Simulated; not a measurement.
# EuGa2: exchange against strain, a fit and a prediction

One exchange coupling of EuGa2 was computed for several values of isotropic strain. Fit a simple law to all rows but one, and predict the row left out.

Calculated with an electronic-structure code; PBEsol with U = 6 eV on Eu f; plane-wave spin-polarised DFT, collinear, default PAW files, exchange couplings from one run's states.

## 1. The structure

Symmetry: P6/mmm, No. 191, hexagonal system. The conventional cell has a = 4.345 Å, b = 4.345 Å, c = 4.520 Å, α = 90.00°, β = 90.00°, γ = 120.00°. Nearest to Eu lie 12 Ga at 3.38 Å. Nearest to Ga lie 3 Ga at 2.51 Å and 6 Eu at 3.38 Å. Farther neighbours are not listed.

## 2. The reference run

input.yaml reads:

```yaml
crystal:
  lattice:
    - [4.345, 0.0, 0.0]
    - [-2.1725, 3.7628803794, 0.0]
    - [0.0, 0.0, 4.52]
  atoms:
    - { symbol: Eu, position: [0.0, 0.0, 0.0], spin: 7.0 }
    - { symbol: Ga, position: [0.3333333333, 0.6666666667, 0.5] }
    - { symbol: Ga, position: [0.6666666667, 0.3333333333, 0.5] }
magnetization:
  spin_polarized: true
kpoints:
  mp_grid: { grid: [10, 10, 10] }
  band_path:
    path:
      - [0.0, 0.0, 0.0]
      - [0.5, 0.0, 0.0]
      - [0.3333333333, 0.3333333333, 0.0]
      - [0.0, 0.0, 0.0]
      - [0.0, 0.0, 0.5]
      - [0.5, 0.0, 0.5]
      - [0.3333333333, 0.3333333333, 0.5]
    npoints: 11
hamiltonian:
  xc: pbesol
  hubbard:
    sites: [{ species: Eu, l: f, u_eff: 6.0 }]
    projectors: ortho-atomic
scf:
  occupations: { method: fermi_dirac, width: 0.1 }
  lower_state_search: "off"
output:
  write_bands: true
  eigenstates:
    nscf_kmesh: { grid: [10, 10, 10] }
    top_band: c66
    exchange_couplings: { magnetic: [{ species: Eu }] }
checkpoint:
  read: ground.run
```

On the command line:

```
$ dft run input.yaml --threads 4 --pin off --max-ram 8192MiB --backend cpu --events-out ev --progress --plain --runs-dir out
```

Numbers of over 12 decimals in the logs are rounded to 6 here.

Output:

```text
Engine: dft, aarch64-unknown-linux-gnu
Pseudopotentials: kind: paw
Pseudopotential: Eu, paw, valence charge 17, recommended cutoff 420 eV (normal), Eu.paw
Pseudopotential: Ga, paw, valence charge 13, recommended cutoff 420 eV (normal), Ga.paw
Functional definition: PBEsol
  exchange = pbesol_x
  correlation = pbesol_c
Crystal: 3 atoms, lattice volume = 73.901 Å³
Basis set: ecut = 420 eV, 1461 PW (Γ)
[...]
k-point 0 ↑: bands = [... 18 lower, 7.8223, 7.8628, 7.8628, 7.9056, 9.2995, 9.2995, 9.5169, 9.7469, ... 4 higher]
  k-point 1 ↑: bands = [... 18 lower, 7.8282, 7.8459, 7.8459, 7.9056, 8.6563, 9.3836, 9.3836, 10.5820, ... 4 higher]
  k-point 2 ↑: bands = [... 18 lower, 7.8068, 7.8442, 7.8442, 7.9056, 8.0095, 9.6208, 9.6208, 10.6866, ... 4 higher]
  k-point 83 ↓: bands = [... 18 lower, 9.3852, 13.3143, 13.9599, 14.9006, 15.3633, 16.0812, 16.5931, 16.7259, ... 4 higher]
Occupation matrices written to <dir>
[key lines of the parts left out:]
SCF converged after 2 iterations
Magnetization: 7.2614 μB (25.1307 up, 17.8693 down)
Free energy (F): -16152.135669 eV
Fermi energy:    9.498896 eV
```

Wall time 5.4 min (4 threads of Arm Neoverse V1, shared host); peak memory 2.8 GiB; 21 min of CPU time.

The state is ferromagnetic, the couplings are taken by the formula for constrained moments, and E = −Σ J_ij e_i·e_j over ordered pairs of unit vectors. The series follows the Eu–Eu pairs at 4.52 Å that are the strongest in this run. The other runs scale the cell and the atoms with it by 1 + ε, without relaxing, and converge the same order anew.

## 3. The series

| strain ε (%) | J (meV) | mean-field temperature (K) | largest moment (μB) | cheapest rotation on the mesh | gap |
| --- | --- | --- | --- | --- | --- |
| -4 | 1.309 | 66.2 | 6.94 | not negative | none |
| -2 | 1.108 | 54.9 | 6.96 | not negative | none |
| 0 | 0.9336 | 47.1 | 6.97 | not negative | none |
| +2 | ? | ? | ? | ? | ? |
| +4 | 0.666 | 35.1 | 7.00 | not negative | none |

The cheapest rotation is the lowest energy of a small turn of the moments; a negative one marks a state that is not the lowest by its couplings. Wanted: J at strain ε = +2 %.

## 4. The fit

J is a net of several terms, and no law is assured; as a first guess try a power of the distance, |J| ∝ d^(−n), a straight line of ln|J| against ln(1 + ε): ln|J| = a + b ln(1 + ε), with n = −b.

| x = ln(1 + ε) | y = ln\|J\| | x − x̄ | y − ȳ | fit |
| --- | --- | --- | --- | --- |
| -0.04082 | 0.2693 | -0.0354 | 0.295 | 0.2735 |
| -0.02020 | 0.1026 | -0.0148 | 0.128 | 0.09900 |
| 0 | -0.06871 | 0.00545 | -0.0429 | -0.07197 |
| 0.03922 | -0.4065 | 0.0447 | -0.381 | -0.4039 |

With x̄ = -0.005451 and ȳ = -0.02584, least squares gives b = Σ(x − x̄)(y − ȳ)/Σ(x − x̄)² = -8.463 and a = ȳ − b x̄ = -0.07197. At x = 0.01980 the line gives y = -0.2396, so J = 0.787 meV.

## 5. Results

- J predicted by the fit: 0.787 meV
- J of the withheld run: 0.787 meV
- mean-field temperature of the withheld run: 40.8 K
- largest moment of the withheld run: 6.99 μB
- its cheapest rotation and gap: not negative, none

**Reading.** The fit predicts 0.787 meV, and the withheld run gave 0.787 meV: a miss of under 1 %. The line holds the rows used within 1 % of J. The mean exponent is n = 8.5; between neighbouring rows it runs from 8.1 to 8.6.

To bear in mind: Leaving out the upper third of the empty bands moves the rigid couplings by up to 5.3 % in these runs, a measure of how firm the rows are. Computed site moments are counted inside spheres whose size follows the cell. Atoms were strained with the cell and not relaxed. Couplings of f moments are uncertain: rigid ones can be several times the constrained ones, and both can miss. Temperatures are mean-field values for classical spins, which lie above the model's own transition. Against total energies, these couplings put the other orders at 5.4 meV («antiferro q=(0,1/2,0) +−», self-consistent 5.2), 7.9 meV («antiferro q=(0,1/2,1/2) +−», self-consistent 8.3) and 8.0 meV («antiferro q=(0,0,1/2) +−», self-consistent 8.4) a magnetic atom above «ferro +» (free energies at a smearing of 0.1 eV; pairs out to 11.5 Å, the last 1 Å of which moves the sums by up to 0.28 meV; q in fractions of the reciprocal vectors of the smallest cell). The cell is a database entry; whether it is the phase that this substance takes at low temperature was not checked, so the results belong to this structure alone. Left out of this account: 1 Monte Carlo run that failed a check (kept pairs that miss the full mean field or do not join the spins in all directions, a cold end out of equilibrium, or a doubtful anisotropy). The program's own search for lower states was off in the run that this rests on. The 4f shell is half filled, so it carries no orbital moment to first order.

[Logs and program files are shortened in this print: banners, set-up blocks, solver, clock and traceback lines can be left out without a mark of their own.]

[Logs are printed without paths, hosts, clocks, repeated set-up lines and the standing remarks that a program may print on its own settings, such as how far it seeks lower states.]

[Hosts, paths, dates, database ids (printed as entryN), source tags and the programs' standing remarks are cut or masked in the printed files.]

[Where a cell is said to come from a database of computed structures, the database is the Materials Project.]
